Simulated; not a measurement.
# Mo_Si (0) in a 64-atom cell of SiC (F-43m), part 2 of 3

Wanted: the geometry of Mo_Si at charge 0 in SiC (F-43m), and the states that it brings. We take a cell of 64 host atoms with 1 Si taken out and 1 Mo put in.

Plane-wave PAW DFT, r2SCAN; relaxation and single points of a defect supercell.

So far: The starting structure; Relaxing the atoms, r2SCAN.

**3. Levels and charges at this geometry**

Level of this step: plane-wave PAW DFT, r2SCAN; single point of a neutral defect supercell on the structure relaxed with r2SCAN.

Defect states can disperse in a cell of this size, so the energy is taken again at a 2×2×2 shifted mesh, on the relaxed structure. This run also reports how far each state near the gap is spread, and the spin density at the nuclei.

The sampling is now a 2×2×2 shifted mesh.

The input, q0_M2.point/input.yaml:

```yaml
crystal:
  checkpoint: "../q0_M2.relax_smeared.run"
  host: checkpoint
basis:
  ecutwfc: 500
  xc_grid: 2
hamiltonian:
  xc: r2scan
kpoints:
  mp_grid: { grid: [2, 2, 2], shift: [0.5, 0.5, 0.5] }
magnetization:
  spin_polarized: true
  initial_magnetization: 2
  spin_locking: { lock_magnetization: hard }
scf:
  occupations: { method: fermi_dirac, width: 0.01 }
  max_iter: 80
output:
  forces: true
  eigenvalues: true
  charged_corrections:
    epsilon: 7.06
    static_epsilon: 10.43
    defect_position: [0.5, 0.5, 0.5]
  eigenstates: { localisation: true }
  populations: true
  efg: {}
  band_densities: [{ bands: [v1, v1] }, { bands: [c1, c1] }]
  write_density: true
  write_potential: true
  volumetric_format: npy
  elf: true
checkpoint:
  read: "../q0_M2.relax_smeared.run"
  write: "../q0_M2.point.run"
  compress: false
  write_wavefunctions: false
  write_every: 100000
```

Started as:

```sh
> dft run input.yaml --threads 4 --pin off --max-ram 9420MiB --backend cpu --events-out ev --progress --plain --runs-dir out
```

Numbers of over 12 decimals in the logs are rounded to 6 here.

Output:

```text
[...]
Warning: the atoms were moved onto the symmetric positions of the space group found under crystal.symmetry.tolerance 1.0e-5 (fractional; [...]
Warning: at least one further symmetry operation maps every atom of the structure, as the run holds it, onto an atom to within 2.14e-5 (fractional), and is not used: no operation is sought that the atoms, as the run holds them, miss by more than 2.00e-5, [...]
Warning: 16 further operations each map every atom onto an atom to within the bar at which the run's group was sought, crystal.symmetry.tolerance = 1.0e-5 (fractional) or twice it, and were not used: together with those that the run uses (4 unitary) they do [...]
[...]
Warning: checkpoint.read: the run can stay near the saved state's solution: 57 site(s) moved relative to the saved geometry (max |Δs| = 7.029e-6 fractional); [...]
crystal.checkpoint: the structure is that of <dir>, a `relax` run, at its step 5: its result, under r2scan at a charge of 0 e; 64 atoms read, 1 with a starting moment; crystal.structure_sha256 for this input is
Mo: output.efg is read without spin–orbit coupling, which moves field gradients at and beside such atoms by some per cent and up to a factor of two; PAW files take it under magnetization.noncollinear and magnetization.spin_orbit
[...]
Crystal: 64 atoms, lattice volume = 661.368 Å³
Basis set: ecut = 500 eV, 16831 PW (Γ), exchange–correlation on 128×128×128 points (8 copies of the dense FFT grid, shifted against one another)
Bands: 198, of which v1, the nominal top of the filled ones, is band 133 counted from 1 (132 counted from 0)
Symmetry: 4 space group operations
[...]
k-points: 2 of 8 (time reversal used)
[...]
Starting moments: Σ|m| = 2 μB on 1 of 64 sites; this step starts from the density that it was given
[...]
SCF iter   1: F=—  HF=-32847.311998 eV  |F-HF|=—  |Δ(HF+E_count)|=         —  Δρ=1.90e-3 (↑1.90e-3 ↓1.84e-3)  dr2=1.04e-1  dr2_τ=2.17e-3  dr2_m=2.40e-4  M=2.000 μB ∫|m|=2.241 μB  β_m=1.20  ethr=3.69e-5  ⟨swp⟩=5.0  Hψ=5618  notcnv=0
[...]
spin=Collinear: Resta preconditioning applied to the charge; magnetization (m = ρ↑ − ρ↓) channel mixes plain (no charge-response kernel on spin).
SCF iter   2: F=—  HF=-32847.295862 eV  |F-HF|=—  |Δ(HF+E_count)|=   1.61e-2  Δρ=1.13e-3 (↑1.13e-3 ↓1.10e-3)  dr2=3.27e-2  dr2_τ=2.59e-4  dr2_m=2.22e-5  M=2.000 μB ∫|m|=2.242 μB  β_m=1.20  ethr=3.69e-5  ⟨swp⟩=2.5  Hψ=1260  notcnv=0  κ⁻¹=1.0e0(r=1)
[...]
SCF iter  10: F=-32847.291515 eV  HF=-32847.291515 eV  |F-HF|=4.40e-9  |Δ(HF+E_count)|=   2.30e-8  Δρ=8.39e-7 (↑8.28e-7 ↓8.39e-7)  dr2=1.36e-8  dr2_τ=1.30e-10  dr2_m=6.74e-10  M=2.000 μB ∫|m|=2.237 μB  ethr=3.76e-11  ⟨swp⟩=7.0  Hψ=3754  notcnv=0
SCF 1 converged in 10 iterations: F = -32847.291515 eV  dr2 = 1.36e-8
[...]
this state was not tested for a lower state beside it, because the mixer in use, unlike msr1, does not test its closes by its own steps (another_mixer; see scf.mixing.algorithm and scf.lower_state_search)
SCF converged after 10 iterations
Magnetization: 2.0000 μB (134.0000 up, 132.0000 down)
Absolute magnetization: 2.2404 μB (∫|ρ↑−ρ↓|, with the PAW one-centre terms)
[...]
Per-site moments (μB) at R_I (Å): [(4.399771264369145e-5, 0.776563), (0.000260627, 0.776737), (0.00026043, 0.776725), [... 61 left out ...]
Free energy (F): -32847.291515 eV
[...]
Internal energy: -32847.291515 eV  (E = F + TS)
E sigma→0 (E₀):  -32847.291515 eV
Fermi energy:    11.397037 (↑ 11.397038, ↓ 10.751964) eV
[...]
--- Forces (eV/Å), atoms counted from 1 ---
  atom   1  Si    -0.00048667    -0.00000000     0.00000000
  atom   2  Si     0.02695720     0.00753242    -0.00753242
  [... 5 atoms left out ...]
  atom   8  C      0.10372350     0.10379561    -0.10379561
  [... 22 atoms left out ...]
  atom  31  C      0.10372350    -0.10379561     0.10379561
  [... 2 atoms left out ...]
  atom  34  Si    -0.14493679    -0.03462162     0.03462162
  [... 9 atoms left out ...]
  atom  44  Si     0.03469323     0.14532028     0.03492633
  [... 1 atom left out ...]
  atom  46  C     -0.10421202    -0.10318055    -0.10318055
  [... 3 atoms left out ...]
  atom  50  Si     0.14440785    -0.03463780    -0.03463780
  atom  51  Si     0.03469323    -0.03492633    -0.14532028
  [... 1 atom left out ...]
  atom  53  C     -0.10421202     0.10318055     0.10318055
  [... 3 atoms left out ...]
  atom  57  Mo     0.00044744    -0.00000000    -0.00000000
  [... 2 atoms left out ...]
  atom  60  Si     0.03469323    -0.14532028    -0.03492633
  [... 4 atoms left out ...]
  max |Σ_I F_I| component: 1.09e-3 eV/Å
--- PAW observables at the nuclei: V_zz in 10²¹ V/m², potentials from the cell's mean, atoms counted from 1 ---
  [... 14 lines on atoms farther from the defect left out ...]
  atom   8  C  V_zz =    -0.552929   η = 0.0002   by run symmetry: allowed
            electrostatic potential = -419.053567 V   contact ρ = 865.210669 e/Å³   contact ρ_s (e/Å³): all electrons -0.115376, valence -0.121886
  [... 44 lines on atoms farther from the defect left out ...]
  atom  31  C  V_zz =    -0.552929   η = 0.0002   by run symmetry: allowed
[...]
atom  34  Si V_zz =    -0.591241   η = 0.2360   by run symmetry: allowed
[...]
atom  44  Si V_zz =    -0.590959   η = 0.2382   by run symmetry: allowed
[...]
atom  46  C  V_zz =    -0.552638   η = 0.0007   by run symmetry: allowed
[...]
atom  50  Si V_zz =    -0.591062   η = 0.2362   by run symmetry: allowed
[...]
atom  51  Si V_zz =    -0.590959   η = 0.2382   by run symmetry: allowed
[...]
atom  53  C  V_zz =    -0.552638   η = 0.0007   by run symmetry: allowed
[...]
atom  57  Mo V_zz =    -0.004271   η = 0.4347   by run symmetry: allowed
[...]
atom  60  Si V_zz =    -0.590959   η = 0.2382   by run symmetry: allowed
[...]
--- Band table (eV) ---
[...]
[... further k-points left out ...]
--- Löwdin populations: 64 sites ---
  site symbol       q [e]    m [muB]
     0     Si      2.8912     0.0003
     1     Si      2.8938     0.0006
  [... 5 atoms left out ...]
     7      C      4.9421    -0.0244
  [... 22 atoms left out ...]
    30      C      4.9421    -0.0244
  [... 2 atoms left out ...]
    33     Si      2.9076     0.0208
  [... 9 atoms left out ...]
    43     Si      2.9076     0.0208
  [... 1 atom left out ...]
    45      C      4.9421    -0.0244
  [... 3 atoms left out ...]
    49     Si      2.9076     0.0208
    50     Si      2.9076     0.0208
  [... 1 atom left out ...]
    52      C      4.9421    -0.0244
  [... 3 atoms left out ...]
    56     Mo     13.1555     1.7580
  [... 2 atoms left out ...]
    59     Si      2.9076     0.0208
  [... 4 atoms left out ...]
  spilling = 0.009844 (of n_electrons = 266.000000)
--- Band densities, each state counted as filled ---
  window                                       electrons  max residual (eV)  cut levels
  bands: [v1, v1]                    1.000000 + 1.000000             2.0e-4           4
  bands: [c1, c1]                    1.000000 + 1.000000             2.0e-4           4
```

The job ended after 81 s (4 threads of Arm Neoverse V1, shared host; peak memory 3.5 GiB; 5.2 min of CPU time).

Under r2SCAN at a 2×2×2 shifted mesh the largest force component on this structure is 0.15 eV/Å, so it isn't at rest in these settings.

From eigenstates.tsv, first k-point; energies on the run's zero. The participation number counts the atoms that a state is spread over, of 64; bands count from 0.

| spin | band | energy (eV) | occupation | participation | largest share on | share |
| --- | --- | --- | --- | --- | --- | --- |
| down | 126 | 8.894 | 1.00 | 16.6 | C8 | 0.18 |
| down | 127 | 8.971 | 1.00 | 38.2 | C64 | 0.06 |
| down | 128 | 8.971 | 1.00 | 38.2 | C64 | 0.06 |
| down | 129 | 9.004 | 1.00 | 43.2 | C29 | 0.03 |
| down | 130 | 9.363 | 1.00 | 46.2 | C7 | 0.04 |
| down | 131 | 9.363 | 1.00 | 46.2 | C5 | 0.03 |
| down | 132 | 12.144 | 0.00 | 40.7 | Mo57 | 0.10 |
| down | 133 | 12.144 | 0.00 | 40.7 | Mo57 | 0.10 |
| down | 134 | 12.149 | 0.00 | 37.8 | Mo57 | 0.11 |
| down | 135 | 12.805 | 0.00 | 3.4 | Mo57 | 0.53 |
| down | 136 | 12.805 | 0.00 | 3.4 | Mo57 | 0.53 |
| up | 128 | 8.930 | 1.00 | 38.0 | C64 | 0.07 |
| up | 129 | 8.999 | 1.00 | 43.1 | C29 | 0.03 |
| up | 130 | 9.340 | 1.00 | 46.3 | C7 | 0.03 |
| up | 131 | 9.340 | 1.00 | 46.3 | C37 | 0.03 |
| up | 132 | 10.750 | 1.00 | 3.1 | Mo57 | 0.56 |
| up | 133 | 10.750 | 1.00 | 3.1 | Mo57 | 0.56 |
| up | 134 | 12.037 | 0.00 | 26.9 | Mo57 | 0.15 |
| up | 135 | 12.139 | 0.00 | 37.7 | Mo57 | 0.10 |
| up | 136 | 12.139 | 0.00 | 37.7 | Mo57 | 0.10 |
| up | 137 | 12.970 | 0.00 | 26.9 | Mo57 | 0.15 |
| up | 138 | 13.198 | 0.00 | 18.8 | Mo57 | 0.20 |

Under r2SCAN at the first k-point of a 2×2×2 shifted mesh, the highest filled state is spin up, spread over 3 of 64 atoms, and the lowest empty one, 1.29 eV above it, is spin up, spread over 27 of 64 atoms.

Löwdin populations of the atoms near the centre, and their excess over far atoms of the same element, which can also hold differences between inequivalent host sites (the log counts sites from 0):

| atom | distance from the centre (Å) | electrons | excess |
| --- | --- | --- | --- |
| Mo57 | 0.00 | 13.156 | - |
| C53 | 2.03 | 4.942 | -0.079 |
| C46 | 2.04 | 4.942 | -0.079 |
| C8 | 2.04 | 4.942 | -0.079 |
| C31 | 2.04 | 4.942 | -0.079 |
| Si51 | 3.11 | 2.908 | 0.015 |
| Si44 | 3.11 | 2.908 | 0.015 |
| Si34 | 3.11 | 2.908 | 0.015 |

The largest moments in the atoms' spheres: Mo57 0.97, Si50 0.01, Si42 0.01, Si28 0.01, Si12 0.01, Si27 0.01 μB.

Isotropic hyperfine couplings from the contact spin densities (Fermi contact term with core polarisation, no dipolar part), the largest:

| atom | isotope | distance from the centre (Å) | contact spin density (e/Å³) | A (MHz) |
| --- | --- | --- | --- | --- |
| Mo57 | 95Mo | 0.00 | -2.94 | 63.6 |
| Si42 | 29Si | 3.11 | 0.393 | -25.9 |
| Si50 | 29Si | 3.11 | 0.393 | -25.9 |
| Si44 | 29Si | 3.11 | 0.393 | -25.9 |
| Si51 | 29Si | 3.11 | 0.393 | -25.9 |
| Si59 | 29Si | 3.11 | 0.393 | -25.9 |
| Si60 | 29Si | 3.11 | 0.393 | -25.9 |
| Si12 | 29Si | 3.11 | 0.393 | -25.9 |
| Si19 | 29Si | 3.11 | 0.393 | -25.9 |
| Si27 | 29Si | 3.11 | 0.393 | -25.9 |

Spin density in the ac plane at fractional y = 0.500, through the centre, with atoms of Si and Mo within 0.45 Å of it.

Ten even steps from '_' (0.00 e/Å³) to '@' (0.67 e/Å³), each cell a mean:
```
________________________________________________
________________________________________________
________________________________________________
________________________________________________
________________________________________________
________________________________________________
________________________________________________
________________________________________________
______________________::::..____________________
____________________..++%%--____________________
__________________::--**%%==--..________________
________________..==@@**++%%%%::________________
________________..--**++**++++::________________
____________________::**@@--..__________________
____________________..--==::____________________
______________________....______________________
________________________________________________
________________________________________________
________________________________________________
________________________________________________
________________________________________________
________________________________________________
________________________________________________
________________________________________________
```
Columns run along a (8.7 Å), rows up along c (8.7 Å). Atoms in or near the plane, at fractional coordinates: Si at (0.00, 0.00), Si at (0.25, 0.25), Si at (0.00, 0.50), Si at (0.25, 0.75), Si at (0.50, 0.00), Si at (0.75, 0.25), Mo at (0.50, 0.50), Si at (0.75, 0.75).

ELF in the ac plane at fractional y = 0.500, through the centre, with atoms of Si and Mo within 0.45 Å of it. It is the smooth field of the valence electrons, not physical close to the nuclei.

Values, 13 rows by 16 columns, each cell a mean:
```
0.28 0.56 0.38 0.12 0.08 0.27 0.56 0.39 0.28 0.56 0.39 0.12 0.08 0.27 0.55 0.38
0.34 0.59 0.65 0.48 0.37 0.61 0.63 0.45 0.35 0.59 0.63 0.47 0.38 0.62 0.63 0.44
0.07 0.26 0.55 0.36 0.28 0.54 0.36 0.10 0.07 0.25 0.53 0.36 0.28 0.54 0.39 0.11
0.05 0.21 0.48 0.30 0.26 0.44 0.29 0.08 0.06 0.19 0.45 0.30 0.27 0.46 0.32 0.08
0.29 0.53 0.66 0.50 0.38 0.60 0.42 0.23 0.24 0.32 0.58 0.48 0.39 0.65 0.59 0.37
0.33 0.63 0.45 0.16 0.11 0.25 0.30 0.60 0.67 0.39 0.27 0.16 0.11 0.33 0.62 0.46
0.26 0.39 0.27 0.05 0.04 0.16 0.46 0.66 0.56 0.62 0.23 0.08 0.03 0.17 0.41 0.25
0.40 0.68 0.53 0.26 0.18 0.35 0.29 0.48 0.57 0.31 0.35 0.24 0.19 0.44 0.66 0.52
0.18 0.42 0.66 0.51 0.38 0.63 0.43 0.19 0.16 0.32 0.60 0.49 0.38 0.67 0.53 0.25
0.03 0.17 0.40 0.24 0.25 0.37 0.25 0.06 0.04 0.15 0.39 0.23 0.26 0.37 0.28 0.05
0.12 0.36 0.65 0.47 0.34 0.64 0.46 0.18 0.13 0.35 0.62 0.47 0.33 0.65 0.48 0.18
0.40 0.66 0.59 0.36 0.28 0.51 0.66 0.52 0.40 0.66 0.58 0.36 0.28 0.52 0.66 0.51
0.27 0.43 0.30 0.07 0.04 0.19 0.45 0.29 0.27 0.44 0.30 0.07 0.04 0.19 0.45 0.28
```
Columns run along a (8.7 Å), rows up along c (8.7 Å). Atoms in or near the plane, at fractional coordinates: Si at (0.00, 0.00), Si at (0.25, 0.25), Si at (0.00, 0.50), Si at (0.25, 0.75), Si at (0.50, 0.00), Si at (0.75, 0.25), Mo at (0.50, 0.50), Si at (0.75, 0.75).

Electrostatic potential energy in the ac plane at fractional y = 0.500, through the centre, with atoms of Si and Mo within 0.45 Å of it. With pseudopotentials it is smooth inside the atoms' cores, unlike the true potential.

Values in eV, 13 rows by 16 columns, each cell a mean:
```
-36  -7  10  13  13  12   2 -28 -36  -7  10  13  13  12   2 -28
  5   9  10   5   4   9  10   7   5   9  10   6   3   8  10   7
 13  12   0 -33 -39  -8  10  13  13  12   2 -30 -40 -10  10  13
 13  12  -1 -37 -43 -10  10  13  13  12   1 -35 -45 -13   9  13
  9  10   9   2  -1   7  10   7   6   9   9   2  -1   7  10   9
-27  -3  10  13  13  11  -1 -32 -39 -11   9  12  13  12   4 -20
-50 -15   9  13  13  11 -10 -51 -55 -27   7  13  13  12  -2 -42
-12   3  11  11  11  11   4 -17 -23  -3  10  11  11  11   7  -7
 11  11   7  -9 -13   3  11  11  10  11   7  -7 -13   2  11  12
 13  11  -3 -43 -49 -14  10  13  13  12  -1 -41 -51 -17   9  13
 12  11   4 -20 -25  -1  11  12  12  12   5 -18 -26  -3  10  12
 -4   6  10   9   9  11   9   0  -4   6  10  10   9  10   9   0
-46 -13  10  13  13  12  -1 -38 -46 -13  10  13  13  12  -1 -38
```
Columns run along a (8.7 Å; values clipped at the 3rd and 97th percentile), rows up along c (8.7 Å). Atoms in or near the plane, at fractional coordinates: Si at (0.00, 0.00), Si at (0.25, 0.25), Si at (0.00, 0.50), Si at (0.25, 0.75), Si at (0.50, 0.00), Si at (0.75, 0.25), Mo at (0.50, 0.50), Si at (0.75, 0.75).

(Part 2 of 3 ends here.)

[Logs are printed without paths, hosts, clocks, repeated set-up lines and the standing remarks that a program may print on its own settings, such as how far it seeks lower states.]

[Hosts, paths, dates, database ids (printed as entryN), source tags and the programs' standing remarks are cut or masked in the printed files.]

[A defect's name tells the site on which it was built; relaxed atoms can leave that site.]

[For some hosts the program warned that the k-mesh of the response run may be too coarse for force constants and the static dielectric constant; such warnings are not shown here.]
